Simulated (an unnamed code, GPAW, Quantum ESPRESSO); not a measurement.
# Mg2Ge: valence-band photoemission, part 6 of 9

Wanted: projected DOS of Mg2Ge, weighted into photoemission and X-ray emission spectra, at several levels of theory.

unnamed code, Quantum ESPRESSO 7.5 and GPAW 26.7.0; DFT, PBE, plane-wave PAW, default files, scalar-relativistic (the session's first sound run).

So far. Step 5 (Quantum ESPRESSO: self-consistent run): The run ends at a pressure of 0.99 GPa.

The database entry behind the starting cell differs from later determinations by our own check (0.1 to 0.3 % short, probably kX units), so it need not match the best structure at ambient conditions.

### 7. Projected DOS and spectra

Level of this step: DFT, PBE, plane waves, ultrasoft GBRV pseudopotentials, scalar-relativistic (Quantum ESPRESSO).

projwfc.x splits the states by atom and shell, which the spectra need, since each shell has its own cross section.

projwfc.in reads:

```
&projwfc
  prefix = 'pes'
  outdir = './tmp'
  filpdos = 'pes'
  ngauss = 0
  degauss = 0.00735
  DeltaE = 0.05
  Emin = -23.17
  Emax = 18.83
/
```

Started as:

```console
OMP_NUM_THREADS=1 mpirun -n 4 projwfc.x -nk 4 -in projwfc.in > projwfc.out
```

The program printed:

```text
[banner, memory and clock lines left out]
Program PROJWFC v.7.5 starts

          URL

     ./tmp/pes.save/

     IMPORTANT: XC functional enforced from input :
     Exchange-correlation= PBE
                           (   1   4   3   4   0   0   0)
     Any further DFT definition will be discarded
     Please, verify this is what you really want

     G-vector sticks info

     Check: negative core charge=   -0.000001

     Gaussian broadening (read from input): ngauss,degauss=   0    0.007350

     Calling projwave ....

  Problem Sizes
  natomwfc =           19
  nbnd     =           27
  nkstot   =          104
  npwx     =         1899
  nkb      =           56

     Atomic states used for projection
     (read from pseudopotential files):

     state #   1: atom   1 (Ge ), wfc  1 (l=2 m= 1)
     state #   2: atom   1 (Ge ), wfc  1 (l=2 m= 2)
     state #   3: atom   1 (Ge ), wfc  1 (l=2 m= 3)
     state #   4: atom   1 (Ge ), wfc  1 (l=2 m= 4)
     state #   5: atom   1 (Ge ), wfc  1 (l=2 m= 5)
     state #   6: atom   1 (Ge ), wfc  2 (l=0 m= 1)
     state #   7: atom   1 (Ge ), wfc  3 (l=1 m= 1)
     state #   8: atom   1 (Ge ), wfc  3 (l=1 m= 2)
     state #   9: atom   1 (Ge ), wfc  3 (l=1 m= 3)
     state #  10: atom   2 (Mg ), wfc  1 (l=0 m= 1)
     state #  11: atom   2 (Mg ), wfc  2 (l=1 m= 1)
     state #  12: atom   2 (Mg ), wfc  2 (l=1 m= 2)
     state #  13: atom   2 (Mg ), wfc  2 (l=1 m= 3)
     state #  14: atom   2 (Mg ), wfc  3 (l=0 m= 1)
     state #  15: atom   3 (Mg ), wfc  1 (l=0 m= 1)
     state #  16: atom   3 (Mg ), wfc  2 (l=1 m= 1)
     state #  17: atom   3 (Mg ), wfc  2 (l=1 m= 2)
     state #  18: atom   3 (Mg ), wfc  2 (l=1 m= 3)
     state #  19: atom   3 (Mg ), wfc  3 (l=0 m= 1)

 k =   0.0000000000  0.0000000000  0.0000000000
==== e(   1) =   -69.37231 eV ====
     psi = 0.496*[#  10]+0.496*[#  15]+0.003*[#  14]+0.003*[#  19]+0.001*[#   6]

    |psi|^2 = 1.000
==== e(   2) =   -69.36941 eV ====
     psi = 0.496*[#  10]+0.496*[#  15]+0.004*[#  14]+0.004*[#  19]
    |psi|^2 = 1.000
==== e(   3) =   -36.14850 eV ====
     psi = 0.167*[#  11]+0.167*[#  12]+0.167*[#  13]+0.167*[#  16]+0.167*[#  17]
          +0.167*[#  18]
    |psi|^2 = 1.000
==== e(   4) =   -36.14850 eV ====
     psi = 0.167*[#  11]+0.167*[#  12]+0.167*[#  13]+0.167*[#  16]+0.167*[#  17]
          +0.167*[#  18]
    |psi|^2 = 1.000
==== e(   5) =   -36.14850 eV ====
     psi = 0.167*[#  11]+0.167*[#  12]+0.167*[#  13]+0.167*[#  16]+0.167*[#  17]
          +0.167*[#  18]
    |psi|^2 = 1.000
==== e(   6) =   -36.13470 eV ====
     psi = 0.167*[#  11]+0.167*[#  12]+0.167*[#  13]+0.167*[#  16]+0.167*[#  17]
          +0.167*[#  18]
    |psi|^2 = 1.000
==== e(   7) =   -36.13470 eV ====
     psi = 0.167*[#  11]+0.167*[#  12]+0.167*[#  13]+0.167*[#  16]+0.167*[#  17]
          +0.167*[#  18]
    |psi|^2 = 1.000
==== e(   8) =   -36.13470 eV ====
     psi = 0.167*[#  11]+0.167*[#  12]+0.167*[#  13]+0.167*[#  16]+0.167*[#  17]
          +0.167*[#  18]
    |psi|^2 = 1.000
==== e(   9) =   -16.96114 eV ====
     psi = 0.333*[#   2]+0.333*[#   3]+0.333*[#   5]
    |psi|^2 = 1.000
==== e(  10) =   -16.96114 eV ====
     psi = 0.333*[#   2]+0.333*[#   3]+0.333*[#   5]
    |psi|^2 = 1.000
==== e(  11) =   -16.96114 eV ====
     psi = 0.333*[#   2]+0.333*[#   3]+0.333*[#   5]
    |psi|^2 = 1.000
==== e(  12) =   -16.94439 eV ====
     psi = 0.500*[#   1]+0.500*[#   4]
    |psi|^2 = 1.000
==== e(  13) =   -16.94439 eV ====
     psi = 0.500*[#   1]+0.500*[#   4]
    |psi|^2 = 1.000
==== e(  14) =    -3.04040 eV ====
     psi = 0.449*[#   6]+0.272*[#  14]+0.272*[#  19]+0.003*[#  10]+0.003*[#  15]

    |psi|^2 = 0.998
==== e(  15) =     6.71532 eV ====
     psi = 0.324*[#   7]+0.324*[#   8]+0.324*[#   9]
    |psi|^2 = 0.972
==== e(  16) =     6.71532 eV ====
     psi = 0.324*[#   7]+0.324*[#   8]+0.324*[#   9]
    |psi|^2 = 0.972
[...]
psi = 0.324*[#   7]+0.324*[#   8]+0.324*[#   9]
[...]
psi = 0.536*[#   6]+0.224*[#  14]+0.224*[#  19]
[...]
psi = 0.494*[#  14]+0.494*[#  19]+0.004*[#  10]+0.004*[#  15]
[...]
psi = 0.002*[#   7]+0.002*[#   8]+0.002*[#   9]
[...]
psi = 0.002*[#   7]+0.002*[#   8]+0.002*[#   9]
[...]
psi = 0.002*[#   7]+0.002*[#   8]+0.002*[#   9]
[...]
k =   0.0505076272  0.0505076272 -0.0505076272
[...]
psi = 0.496*[#  10]+0.496*[#  15]+0.003*[#  14]+0.003*[#  19]+0.001*[#   6]

[...]
psi = 0.496*[#  10]+0.496*[#  15]+0.004*[#  14]+0.004*[#  19]
[...]
psi = 0.167*[#  11]+0.167*[#  12]+0.167*[#  13]+0.167*[#  16]+0.167*[#  17]
          +0.167*[#  18]
[...]
psi = 0.167*[#  11]+0.167*[#  12]+0.167*[#  13]+0.167*[#  16]+0.167*[#  17]
          +0.167*[#  18]
[...]
psi = 0.167*[#  11]+0.167*[#  12]+0.167*[#  13]+0.167*[#  16]+0.167*[#  17]
          +0.167*[#  18]
[...]
psi = 0.167*[#  11]+0.167*[#  12]+0.167*[#  13]+0.167*[#  16]+0.167*[#  17]
          +0.167*[#  18]
[...]
psi = 0.167*[#  11]+0.167*[#  12]+0.167*[#  13]+0.167*[#  16]+0.167*[#  17]
          +0.167*[#  18]
[...]
psi = 0.167*[#  11]+0.167*[#  12]+0.167*[#  13]+0.167*[#  16]+0.167*[#  17]
          +0.167*[#  18]
[...]
psi = 0.333*[#   2]+0.333*[#   3]+0.333*[#   5]
[...]
psi = 0.333*[#   2]+0.333*[#   3]+0.333*[#   5]
[...]
psi = 0.333*[#   2]+0.333*[#   3]+0.333*[#   5]
[...]
psi = 0.500*[#   1]+0.500*[#   4]
[...]
psi = 0.500*[#   1]+0.500*[#   4]
[...]
psi = 0.455*[#   6]+0.267*[#  14]+0.267*[#  19]+0.003*[#  10]+0.003*[#  15]

[...]
+0.038*[#  19]
[...]
psi = 0.321*[#   7]+0.321*[#   8]+0.321*[#   9]
[...]
psi = 0.321*[#   7]+0.321*[#   8]+0.321*[#   9]
[...]
+0.052*[#   9]
[...]
psi = 0.003*[#   7]+0.003*[#   8]+0.003*[#   9]
[...]
+0.009*[#   6]
[...]
psi = 0.397*[#  14]+0.397*[#  19]+0.003*[#  10]+0.003*[#  15]
[...]
k =   0.1010152545  0.1010152545 -0.1010152545
[...]
psi = 0.497*[#  10]+0.497*[#  15]+0.003*[#  14]+0.003*[#  19]
[...]
+0.167*[#  18]
[...]
psi = 0.500*[#   1]+0.500*[#   4]
[...]
+0.031*[#   6]+0.003*[#  10]+0.003*[#  15]
[...]
psi = 0.004*[#  14]+0.004*[#  19]
[...]
+0.012*[#   6]+0.004*[#  10]+0.004*[#  15]
[...]
k =  -0.3535533906 -0.3535533906  0.3535533906
[...]
psi = 0.500*[#  10]+0.500*[#  15]
[...]
+0.003*[#  10]+0.003*[#  15]
[...]
+0.005*[#  10]+0.005*[#  15]
[...]
psi = 0.006*[#   6]
[...]
k =   0.1010152545  0.0000000000 -0.0000000000
[...]
psi = 0.496*[#  10]+0.496*[#  15]+0.004*[#  14]+0.004*[#  19]
[...]
+0.001*[#   7]+0.001*[#   8]+0.001*[#   9]
[...]
psi = 0.002*[#   6]
[...]
psi = 0.388*[#  14]+0.388*[#  19]+0.003*[#  10]+0.003*[#  15]
[...]
psi = 0.002*[#   6]
[...]
k =   0.1515228817  0.0505076272 -0.0505076272
[...]
psi = 0.497*[#  10]+0.497*[#  15]+0.003*[#  14]+0.003*[#  19]
[...]
psi = 0.001*[#   6]+0.001*[#   7]+0.001*[#   8]+0.001*[#   9]
[...]
k =   0.2020305089  0.1010152545 -0.1010152545
[...]
psi = 0.497*[#  10]+0.497*[#  15]+0.003*[#  14]+0.003*[#  19]
[...]
k =   0.2525381361  0.1515228817 -0.1515228817
[...]
psi = 0.497*[#  10]+0.497*[#  15]+0.002*[#  14]+0.002*[#  19]
[...]
k =   0.3030457634  0.2020305089 -0.2020305089
[...]
+0.001*[#   8]+0.001*[#   9]
[...]
k =   0.3535533906  0.2525381361 -0.2525381361
[...]
+0.001*[#  14]+0.001*[#  19]
[...]
k =  -0.3030457634 -0.4040610178  0.4040610178
[...]
+0.003*[#  10]+0.003*[#  15]
[...]
k =  -0.2525381361 -0.3535533906  0.3535533906
[...]
+0.001*[#  10]+0.001*[#  15]
[...]
+0.001*[#  14]+0.001*[#  19]
[...]
psi = 0.497*[#  10]+0.497*[#  15]+0.002*[#  14]+0.002*[#  19]
[...]
psi = 0.497*[#  10]+0.497*[#  15]+0.002*[#  14]+0.002*[#  19]
[...]
psi = 0.497*[#  10]+0.497*[#  15]+0.003*[#  14]+0.003*[#  19]
[...]
psi = 0.496*[#  10]+0.496*[#  15]+0.004*[#  14]+0.004*[#  19]
[...]
+0.001*[#  10]+0.001*[#  15]
[...]
psi = 0.279*[#  14]+0.279*[#  19]+0.002*[#  10]+0.002*[#  15]
[...]
psi = 0.003*[#   6]
[...]
psi = 0.497*[#  10]+0.497*[#  15]+0.003*[#  14]+0.003*[#  19]
[...]
psi = 0.271*[#  14]+0.271*[#  19]+0.002*[#  10]+0.002*[#  15]
[...]
psi = 0.224*[#  14]+0.224*[#  19]+0.001*[#  10]+0.001*[#  15]
[...]
psi = 0.004*[#   6]
[...]
psi = 0.497*[#  10]+0.497*[#  15]+0.003*[#  14]+0.003*[#  19]
[...]
psi = 0.003*[#   6]
[...]
psi = 0.497*[#  10]+0.497*[#  15]+0.002*[#  14]+0.002*[#  19]
[...]
k =   0.3535533906  0.1515228817 -0.1515228817
[...]
psi = 0.497*[#  10]+0.497*[#  15]+0.002*[#  14]+0.002*[#  19]
[...]
k =   0.4040610178  0.2020305089 -0.2020305089
[...]
+0.001*[#  14]+0.001*[#  19]
[...]
k =  -0.2525381361 -0.4545686450  0.4545686450
[...]
psi = 0.499*[#  
[... cut ...]
[...]
k =   0.5050762723  0.1010152545  0.0000000000
[...]
psi = 0.498*[#  10]+0.498*[#  15]+0.001*[#  14]+0.001*[#  19]
[...]
+0.002*[#  10]+0.002*[#  15]
[...]
+0.035*[#   6]+0.002*[#  10]+0.002*[#  15]
[...]
k =  -0.1515228817 -0.5555838995  0.6565991540
[...]
psi = 0.498*[#  10]+0.498*[#  15]+0.001*[#  14]+0.001*[#  19]
[...]
+0.095*[#   6]+0.003*[#  10]+0.003*[#  15]
[...]
+0.002*[#   6]+0.001*[#  10]+0.001*[#  15]
[...]
+0.009*[#   6]+0.002*[#  10]+0.002*[#  15]
[...]
psi = 0.002*[#  14]+0.002*[#  19]
[...]
k =  -0.1010152545 -0.5050762723  0.6060915267
[...]
psi = 0.500*[#   1]+0.500*[#   4]
[...]
psi = 0.500*[#   1]+0.500*[#   4]
[...]
+0.032*[#   6]+0.003*[#  10]+0.003*[#  15]
[...]
+0.001*[#  10]+0.001*[#  15]
[...]
+0.001*[#  10]+0.001*[#  15]
[...]
+0.001*[#  10]+0.001*[#  15]
[...]
psi = 0.002*[#   7]+0.002*[#   8]+0.002*[#   9]
[...]
k =  -0.0505076272 -0.4545686450  0.5555838995
[...]
psi = 0.333*[#   2]+0.333*[#   3]+0.333*[#   5]
[...]
psi = 0.333*[#   2]+0.333*[#   3]+0.333*[#   5]
[...]
psi = 0.333*[#   2]+0.333*[#   3]+0.333*[#   5]
[...]
psi = 0.500*[#   1]+0.500*[#   4]
[...]
psi = 0.500*[#   1]+0.500*[#   4]
[...]
psi = 0.927*[#   6]+0.026*[#  14]+0.026*[#  19]
[...]
+0.002*[#  10]+0.002*[#  15]
[...]
+0.021*[#   6]+0.001*[#  10]+0.001*[#  15]
[...]
+0.002*[#   6]+0.001*[#  10]+0.001*[#  15]
[...]
+0.001*[#  10]+0.001*[#  15]
[...]
+0.001*[#  10]+0.001*[#  15]
[...]
k =   0.0000000000 -0.4040610178  0.5050762723
[...]
+0.167*[#  18]
[...]
+0.167*[#  18]
[...]
psi = 0.333*[#   2]+0.333*[#   3]+0.333*[#   5]
[...]
psi = 0.333*[#   2]+0.333*[#   3]+0.333*[#   5]
[...]
psi = 0.333*[#   2]+0.333*[#   3]+0.333*[#   5]
[...]
psi = 0.499*[#   1]+0.499*[#   4]
[...]
psi = 0.500*[#   1]+0.500*[#   4]
[...]
+0.002*[#   9]
[...]
+0.044*[#   6]+0.002*[#  10]+0.002*[#  15]
[...]
+0.002*[#  10]+0.002*[#  15]
[...]
psi = 0.289*[#   7]+0.289*[#   8]+0.289*[#   9]+0.012*[#  14]+0.012*[#  19]
          +0.003*[#   6]
[...]
==== e(  18) =     8.18010 eV ====
     psi = 0.132*[#  14]+0.132*[#  19]+0.030*[#   6]+0.029*[#   7]+0.029*[#   8]
          +0.029*[#   9]
    |psi|^2 = 0.381
==== e(  19) =    10.87197 eV ====
     psi = 0.080*[#  14]+0.080*[#  19]+0.037*[#   7]+0.037*[#   8]+0.037*[#   9]
          +0.018*[#   6]
    |psi|^2 = 0.290
==== e(  20) =    11.39956 eV ====
     psi = 0.169*[#  14]+0.169*[#  19]+0.060*[#   7]+0.060*[#   8]+0.060*[#   9]
          +0.002*[#  10]+0.002*[#  15]
    |psi|^2 = 0.523
==== e(  21) =    11.82164 eV ====
     psi = 0.051*[#  14]+0.051*[#  19]+0.026*[#   7]+0.026*[#   8]+0.026*[#   9]

    |psi|^2 = 0.182
==== e(  22) =    12.84447 eV ====
     psi = 0.020*[#  14]+0.020*[#  19]+0.016*[#   7]+0.016*[#   8]+0.016*[#   9]
          +0.011*[#   6]
    |psi|^2 = 0.100
==== e(  23) =    12.97296 eV ====
     psi = 0.108*[#  14]+0.108*[#  19]+0.047*[#   7]+0.047*[#   8]+0.047*[#   9]
          +0.001*[#  10]+0.001*[#  15]
    |psi|^2 = 0.360
==== e(  24) =    16.42313 eV ====
     psi = 0.001*[#  14]+0.001*[#  19]
    |psi|^2 = 0.003
==== e(  25) =    17.22602 eV ====
     psi = 0.025*[#  14]+0.025*[#  19]+0.012*[#   7]+0.012*[#   8]+0.012*[#   9]
          +0.004*[#   6]
    |psi|^2 = 0.089
==== e(  26) =    18.67
```

Numbers from this step:

```
gap from the DOS mesh                          : 0.148 eV
share of occupied states in no projected shell : 0.0181 of the occupied states in the window
```

Simulated valence spectra by photon energy, shown to 13 eV, since a deeper line would dwarf them at some energies; the 100 % can be that line's tail at the edge; this run's widths, added to any smearing of the DOS itself: Gaussian 0.1 eV, Lorentzian 0.2 eV plus 0.05 an eV of depth. The intensity by binding energy, zero at the valence-band maximum; values in % of the maximum within 13 eV:

| binding energy (eV) | 21.2 eV | 40.8 eV | 150 eV | 1486.7 eV | 5414.7 eV |
| --- | --- | --- | --- | --- | --- |
| -1.0 | 2.18 | 2.40 | 4.87 | 2.13 | 0.824 |
| -0.5 | 3.93 | 3.76 | 5.76 | 3.20 | 1.28 |
| 0.0 | 16.5 | 12.6 | 10.7 | 10.4 | 4.20 |
| 0.5 | 54.9 | 40.6 | 26.1 | 32.6 | 13.5 |
| 1.0 | 88.5 | 67.5 | 40.9 | 52.6 | 22.1 |
| 1.5 | 94.9 | 76.8 | 46.5 | 58.0 | 25.1 |
| 2.0 | 90.9 | 79.1 | 48.4 | 58.0 | 26.0 |
| 2.5 | 65.8 | 66.0 | 42.1 | 46.0 | 22.1 |
| 3.0 | 54.1 | 61.2 | 40.1 | 41.2 | 21.0 |
| 3.5 | 51.3 | 61.7 | 41.2 | 41.4 | 22.0 |
| 4.0 | 69.8 | 86.4 | 54.7 | 54.8 | 28.2 |
| 4.5 | 43.6 | 54.7 | 36.2 | 33.4 | 16.2 |
| 5.0 | 11.9 | 16.1 | 15.4 | 10.8 | 5.41 |
| 5.5 | 4.39 | 7.56 | 11.2 | 5.99 | 3.39 |
| 6.0 | 2.52 | 6.15 | 11.1 | 5.49 | 3.55 |
| 6.5 | 1.75 | 6.76 | 12.4 | 6.50 | 4.83 |
| 7.0 | 1.42 | 9.77 | 15.8 | 9.78 | 8.28 |
| 7.5 | 1.46 | 20.6 | 26.5 | 21.1 | 19.9 |
| 8.0 | 2.58 | 69.2 | 72.9 | 72.0 | 72.1 |
| 8.5 | 4.67 | 96.0 | 94.9 | 93.1 | 92.3 |
| 9.0 | 4.16 | 60.8 | 60.8 | 53.7 | 51.3 |
| 9.5 | 2.55 | 32.2 | 36.4 | 27.1 | 24.6 |
| 10.0 | 1.11 | 13.3 | 21.9 | 11.9 | 9.79 |
| 10.5 | 0.618 | 7.03 | 17.6 | 6.97 | 4.85 |
| 11.0 | 0.437 | 4.89 | 16.8 | 5.25 | 3.03 |
| 11.5 | - | 3.94 | 17.1 | 4.52 | 2.14 |
| 12.0 | - | 3.47 | 17.9 | 4.21 | 1.64 |
| 12.5 | - | 3.24 | 19.1 | 4.12 | 1.33 |

Spectra as before, but with a recipe of its own (widths, and in some runs the light), which changes peak heights and what is resolved: Gaussian 0.1 eV, Lorentzian 0.2 eV plus 0.05 times the binding energy, linear light, analyser at 0°, Fermi edge at 300 K; some photon energies differ too.

(Part 6 of 9 ends here.)

[Logs are printed without paths, hosts, clocks, repeated set-up lines and the standing remarks that a program may print on its own settings, such as how far it seeks lower states.]

[Hosts, paths, dates, database ids (printed as entryN), source tags and the programs' standing remarks are cut or masked in the printed files.]

[Maps of the electrostatic potential energy from the unnamed code leave out the sawtooth potential of an applied field or a dipole correction, so their vacuum need not be flat; work functions include it.]

[Peak lists hold at most the 14 tallest peaks of each spectrum; further lines can be left out.]
